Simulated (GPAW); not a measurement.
Records of electronic-structure calculations.

```cif
data_kcl
_symmetry_space_group_name_H-M 'Fm-3m'
_symmetry_Int_Tables_number 225
_cell_length_a 6.2929
_cell_length_b 6.2929
_cell_length_c 6.2929
_cell_angle_alpha 90.000
_cell_angle_beta 90.000
_cell_angle_gamma 90.000
_cell_volume 249.21
loop_
_atom_site_label
_atom_site_type_symbol
_atom_site_symmetry_multiplicity
_atom_site_Wyckoff_symbol
_atom_site_fract_x
_atom_site_fract_y
_atom_site_fract_z
_atom_site_occupancy
K1 K 4 a 0.00000 0.00000 0.00000 1
Cl1 Cl 4 b 0.50000 0.00000 0.00000 1
_calc_subject 'How KCl (Sylvite) absorbs and reflects light'
_calc_method 'DFT, PBE, plane-wave PAW (GPAW data sets), scalar-relativistic, RPA, optical limit (and 1 further level or step)'
_calc_program 'GPAW 26.7.0'
_calc_settings_of_one_run 'response mesh 10×10×10, line width 0.15 eV, local field cutoff 50 eV, cutoff 500 eV, RPA kernel'
_calc_cost '2 runs, 1.8 min in all on 1 thread of Arm Neoverse V2, shared host (the runs of this entry)'
_calc_notes 'Excitons and phonon-assisted transitions are missing; PBE gaps are as a rule too small, which pulls the onset down and ε∞ up. Distinct maxima of Im ε, read by a parabola through the highest points, lie at 7.53 eV (1.9), 8.02 eV (2.7), 11.08 eV (2.3) and 13.61 eV (0.81).'
_calc_electronic_dielectric_constant_eps_infinity_mean_over_x_y_and_z_by_symmetry_where_fewer_were_run_rpa '2.17'
_calc_main_peak_of_im_epsilon_first_axis '8.02 eV'
```

[Machine, clock and banner lines and Python warnings are left out of the logs.]

[Logs are printed without paths, hosts, clocks, repeated set-up lines and the standing remarks that a program may print on its own settings, such as how far it seeks lower states.]

[Hosts, paths, dates, database ids (printed as entryN), source tags and the programs' standing remarks are cut or masked in the printed files.]
